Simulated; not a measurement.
# Screening in SiC (P6_3mc)

Wanted: ε∞ of SiC (P6_3mc) from perturbation theory, a sum over states and the RPA step of G0W0, with cost.

Calculated with an electronic-structure code; linear response on PBE, plane waves, PAW.

Most raw output is cut from this account.

## Step 1: The starting structure

The structure is hexagonal, space group P6_3mc (No. 186). Conventional cell: a = 3.076 Å, b = 3.076 Å, c = 10.071 Å, α = 90.00°, β = 90.00°, γ = 120.00°. Nearest to Si lie 4 C at 1.88 to 1.89 Å. Si has 4 C at 1.88 to 1.89 Å nearest. C has 4 Si at 1.88 to 1.89 Å nearest. C has 4 Si at 1.88 to 1.89 Å nearest. Farther neighbours are not listed.

The cell and positions are those that the Materials Project relaxed with its own functionals (PBE, PBE+U or r2SCAN), kept fixed. The default PAW set here is soft_2. Its files were made with PBE.

## Step 2: Response to a homogeneous field

ε∞ sets how strongly the crystal screens. Perturbation theory gives it with local fields and without a sum over empty bands.

This step: dielectric response by perturbation theory, PBE, plane waves, PAW.

Input file input.yaml:

```yaml
crystal:
  lattice:
    - [3.0756941497, 0.0, 0.0]
    - [-1.5378470748, 2.6636292679, 0.0]
    - [0.0, 0.0, 10.07064648]
  atoms:
    - { symbol: Si, position: [0.66666667, 0.33333333, 0.93784198] }
    - { symbol: Si, position: [0.33333333, 0.66666667, 0.43784198] }
    - { symbol: Si, position: [0.0, 0.0, 0.68789438] }
    - { symbol: Si, position: [0.0, 0.0, 0.18789438] }
    - { symbol: C, position: [0.66666667, 0.33333333, 0.74980259] }
    - { symbol: C, position: [0.33333333, 0.66666667, 0.24980259] }
    - { symbol: C, position: [0.0, 0.0, 0.50046005] }
    - { symbol: C, position: [0.0, 0.0, 0.00046005] }
kpoints:
  mp_grid: { grid: [9, 9, 2] }
hamiltonian:
  xc: pbe
scf:
  occupations: { method: fixed }
dielectric: {}
```

Launch:

```console
$ dft run input.yaml --threads 3 --pin off --max-ram 92160MiB --backend cuda --events-out ev --progress --plain --runs-dir out --devices 1 --max-vram 13GiB
```

Elapsed: 32 s, on 1 × NVIDIA H100 80GB HBM3 (shared by 6 runs) with 3 threads of AMD EPYC 7R13 (Zen 3), shared host; peak memory 2.1 GiB.

Numbers from this step:

```
stated error of ε∞ : 0.025
```

One over ε∞ averages 0.14, under the quarter of exact exchange in PBE0, which by this rule of thumb may open the gap too far.

High-frequency dielectric tensor:

```
6.98 0.00 0.00
0.00 6.98 0.00
0.00 0.00 7.28
```

Born effective charge (e), principal values of the symmetric part by kind of site:

| atom | atoms with these values | low | middle | high | mean |
| --- | --- | --- | --- | --- | --- |
| Si1 | 2 | 2.65 | 2.69 | 2.69 | 2.68 |
| Si3 | 2 | 2.70 | 2.70 | 2.93 | 2.78 |
| C5 | 2 | -2.75 | -2.72 | -2.72 | -2.73 |
| C7 | 2 | -2.83 | -2.67 | -2.67 | -2.72 |

In full for C5:

```
-2.72  0.00  0.00
 0.00 -2.72  0.00
 0.00  0.00 -2.75
```

## Step 3: Independent-particle spectrum

The independent-particle spectrum shows where the oscillator strength lies, before excitons and local fields.

This step: independent-particle optics on PBE, plane waves, PAW.

Edit input.yaml of step 2 so:

```diff
@@ -15,3 +15,3 @@
 kpoints:
-  mp_grid: { grid: [9, 9, 2] }
+  mp_grid: { grid: [12, 12, 2] }
 hamiltonian:
@@ -20,2 +20,4 @@
   occupations: { method: fixed }
-dielectric: {}
+  n_extra_bands: 56
+output:
+  optics: { e_range: [0, 25], de: 0.1, sigma: 0.2 }
```

Elapsed: 55 s, on 1 × NVIDIA H100 80GB HBM3 (shared by 6 runs) with 3 threads; peak memory 1.5 GiB.

Numbers from this step:

- ε∞ without local fields (xx, yy, zz): 7.216, 7.216, 7.508
- electrons in the f-sum (xx, yy, zz): 27.66, 27.66, 27.65
- bands in the explicit sum (the static value is completed to all bands): 72

The sum gives ε∞ = 7.22 and 7.51 without local fields.

The ε₂ has structure finer than the step of the table below, so its rows give means over 0.5 eV, whole bins alone (the curve runs from 0 to 25 eV). Peaks (eV: height): xx=yy 6.80: 19.5; zz 5.60: 12.3, 7.70: 17.1.

Independent particles, no local fields, Gaussian width 0.2 eV. The ε₂ by photon energy; means over each step:

| photon energy (eV) | xx=yy | zz |
| --- | --- | --- |
| 3.0 | 2.8e-4 | 1.8e-5 |
| 3.5 | 0.0301 | 0.0172 |
| 4.0 | 0.227 | 0.832 |
| 4.5 | 1.07 | 3.76 |
| 5.0 | 2.53 | 6.28 |
| 5.5 | 7.31 | 10.8 |
| 6.0 | 12.8 | 9.21 |
| 6.5 | 17.1 | 13.1 |
| 7.0 | 17.3 | 14.3 |
| 7.5 | 14.5 | 16.0 |
| 8.0 | 13.2 | 16.0 |
| 8.5 | 12.0 | 13.8 |
| 9.0 | 10.5 | 9.36 |
| 9.5 | 7.53 | 7.03 |
| 10.0 | 6.03 | 5.67 |
| 10.5 | 4.91 | 4.21 |
| 11.0 | 3.96 | 3.51 |
| 11.5 | 3.16 | 2.95 |
| 12.0 | 2.77 | 2.82 |
| 12.5 | 2.29 | 2.31 |
| 13.0 | 1.94 | 1.95 |
| 13.5 | 1.68 | 1.72 |
| 14.0 | 1.44 | 1.53 |
| 14.5 | 1.23 | 1.25 |
| 15.0 | 1.07 | 1.01 |
| 15.5 | 0.952 | 0.855 |
| 16.0 | 0.820 | 0.762 |
| 16.5 | 0.677 | 0.647 |
| 17.0 | 0.569 | 0.531 |
| 17.5 | 0.501 | 0.488 |
| 18.0 | 0.429 | 0.471 |
| 18.5 | 0.382 | 0.417 |
| 19.0 | 0.332 | 0.355 |
| 19.5 | 0.282 | 0.319 |
| 20.0 | 0.257 | 0.293 |
| 20.5 | 0.236 | 0.266 |
| 21.0 | 0.208 | 0.228 |
| 21.5 | 0.182 | 0.211 |
| 22.0 | 0.191 | 0.193 |
| 22.5 | 0.208 | 0.193 |
| 23.0 | 0.223 | 0.216 |
| 23.5 | 0.237 | 0.205 |
| 24.0 | 0.224 | 0.198 |
| 24.5 | 0.205 | 0.189 |

Independent particles, no local fields, Gaussian width 0.2 eV. Loss function against photon energy; read off at these points:

| photon energy (eV) | xx=yy | zz |
| --- | --- | --- |
| 3.50 | 2.5e-4 | 3.8e-5 |
| 4.00 | 0.00186 | 0.00435 |
| 4.50 | 0.00696 | 0.0185 |
| 5.00 | 0.0117 | 0.0269 |
| 5.50 | 0.0188 | 0.0396 |
| 6.00 | 0.0354 | 0.0504 |
| 6.50 | 0.0405 | 0.0447 |
| 7.00 | 0.0559 | 0.0608 |
| 7.50 | 0.0672 | 0.0563 |
| 8.00 | 0.0757 | 0.0626 |
| 8.50 | 0.0803 | 0.0619 |
| 9.00 | 0.0790 | 0.0760 |
| 9.50 | 0.0925 | 0.0963 |
| 10.00 | 0.107 | 0.0965 |
| 10.50 | 0.115 | 0.117 |
| 11.00 | 0.126 | 0.133 |
| 11.50 | 0.143 | 0.162 |
| 12.00 | 0.156 | 0.171 |
| 12.50 | 0.171 | 0.176 |
| 13.00 | 0.190 | 0.195 |
| 13.50 | 0.207 | 0.223 |
| 14.00 | 0.231 | 0.230 |
| 14.50 | 0.248 | 0.237 |
| 15.00 | 0.286 | 0.258 |
| 15.50 | 0.308 | 0.300 |
| 16.00 | 0.337 | 0.343 |
| 16.50 | 0.359 | 0.369 |
| 17.00 | 0.412 | 0.427 |
| 17.50 | 0.492 | 0.562 |
| 18.00 | 0.559 | 0.664 |
| 18.50 | 0.698 | 0.737 |
| 19.00 | 0.828 | 0.918 |
| 19.50 | 1.04 | 1.13 |
| 20.00 | 1.49 | 1.53 |
| 20.50 | 1.98 | 1.83 |
| 21.00 | 2.87 | 2.68 |
| 21.50 | 4.46 | 3.76 |
| 21.80 | 5.54 | 4.37 |
| 22.00 | 5.20 | 4.92 |
| 22.20 | 4.76 | 5.46 |
| 22.50 | 4.51 | 4.97 |
| 23.00 | 3.60 | 3.98 |
| 23.50 | 3.31 | 4.00 |
| 24.00 | 3.21 | 3.29 |
| 24.50 | 3.02 | 2.94 |
| 25.00 | 2.56 | 2.63 |

## Step 4: RPA screening from the G0W0 run

Now the one-shot GW correction: screening in the RPA, then the self-energy of the levels asked for.

This step: G0W0 on PBE, plane waves, PAW.

Edit input.yaml of step 3 so:

```diff
@@ -15,3 +15,3 @@
 kpoints:
-  mp_grid: { grid: [12, 12, 2] }
+  mp_grid: { grid: [6, 6, 2] }
 hamiltonian:
@@ -20,4 +20,7 @@
   occupations: { method: fixed }
-  n_extra_bands: 56
-output:
-  optics: { e_range: [0, 25], de: 0.1, sigma: 0.2 }
+gw:
+  n_empty_bands: 529
+  ecut_chi: 200.0
+  qp_bands: [v2, c2]
+  qp_kpoints: band_edges
+  screening: { model: contour_deformation }
```

Run time: 61 s. Hardware: 1 × NVIDIA H100 80GB HBM3 (shared by 6 runs) with 3 threads; peak memory 1.9 GiB; 1.8 min of CPU time.

This step gave:

```
bands summed                                 : 545
RPA ε∞ on this mesh (eigenvalues)            : 6.934, 7.013, 7.013
plane waves in the screening matrix          : 527
G0W0 gap on the mesh                         : 3.136 eV
k of the valence top                         : 0, 0, 0
k of the conduction bottom                   : 0, -0.5, 0
starting gap on the mesh                     : 2.224 eV
least direct G0W0 gap on the computed points : 4.340 eV
```

The gap on the mesh goes from 2.22 eV to 3.14 eV, a correction of +0.91 eV. Between the two edge states, bare exchange in place of the xc potential would open the gap by 6.95 eV, and correlation takes back 6.04 eV.

Mean over the mesh in bins of 0.25 1/Å. The static inverse dielectric function, diagonal by length of q+G:

| length of q+G (Å⁻¹) | static inverse dielectric function, diagonal |
| --- | --- |
| 0.31 | 0.169 |
| 0.48 | 0.196 |
| 1.02 | 0.306 |
| 1.24 | 0.362 |
| 1.50 | 0.422 |
| 2.02 | 0.543 |
| 2.24 | 0.593 |
| 2.50 | 0.646 |
| 3.01 | 0.734 |
| 3.25 | 0.769 |
| 3.51 | 0.802 |
| 4.00 | 0.854 |
| 4.24 | 0.876 |
| 4.49 | 0.897 |
| 5.00 | 0.931 |
| 5.25 | 0.943 |
| 5.51 | 0.954 |
| 6.00 | 0.969 |
| 6.25 | 0.975 |
| 6.51 | 0.980 |
| 7.00 | 0.987 |
| 7.18 | 0.989 |

## Step 5: The values together

Times are wall times on 1 × NVIDIA H100 80GB HBM3 (shared by 6 runs) with 3 threads of AMD EPYC 7R13 (Zen 3), shared host. The host was busy with other work, so they are no guide to cost.

| method | mesh | ε∞, low | middle | high | mean | time |
| --- | --- | --- | --- | --- | --- | --- |
| perturbation theory (local fields and xc kernel) | 9×9×2 (response on 576 points) | 6.98 | 6.98 | 7.28 | 7.08 | 32 s |
| sum over states (no local fields) | 12×12×2 | 7.22 | 7.22 | 7.51 | 7.31 | 55 s |
| RPA with local fields, on the GW mesh | 6×6×2 | 6.93 | 7.01 | 7.01 | 6.99 | 61 s |

## Step 6: What came out

```yaml
perturbation_theory_local_fields_and_xc_kernel: 6.98, 6.98, 7.28
sum_over_states_no_local_fields: 7.22, 7.22, 7.51
rpa_with_local_fields_on_the_gw_mesh: 6.93, 7.01, 7.01
```

What this shows: Mean Born effective charge: Si1 2.68, Si3 2.78, C5 -2.73, C7 -2.72 e. The ε₂ (xx=yy) has its highest peak at 6.8 eV. The loss function (xx=yy) has its highest peak at 21.8 eV. The sum without local fields gives 7.31 in the mean against 7.08 by perturbation theory; local fields lower ε∞ and the xc kernel gives part of it back, though the sum also carries the error of its own mesh. The RPA values on the 6×6×2 mesh average 0.99 times those of perturbation theory (means 6.99 and 7.08). Without the xc kernel RPA should lie a little lower, and the mean does, by little. PBE usually puts the gap too low, which tends to raise ε∞. Ions are clamped, so the lattice part of the static constant is not in these numbers.

[Paths, hosts, dates, memory and timing lines, banners, echoed tables and standing remarks are left out of the program output.]

[Logs are printed without paths, hosts, clocks, repeated set-up lines and the standing remarks that a program may print on its own settings, such as how far it seeks lower states.]

[Runs of the session that timed out or met a known fault of the program may be left out.]

[Cells called generated may have been cut or substituted from an entry of the Crystallography Open Database or the Materials Project.]

[Hosts, paths, dates, database ids (printed as entryN), source tags and the programs' standing remarks are cut or masked in the printed files.]
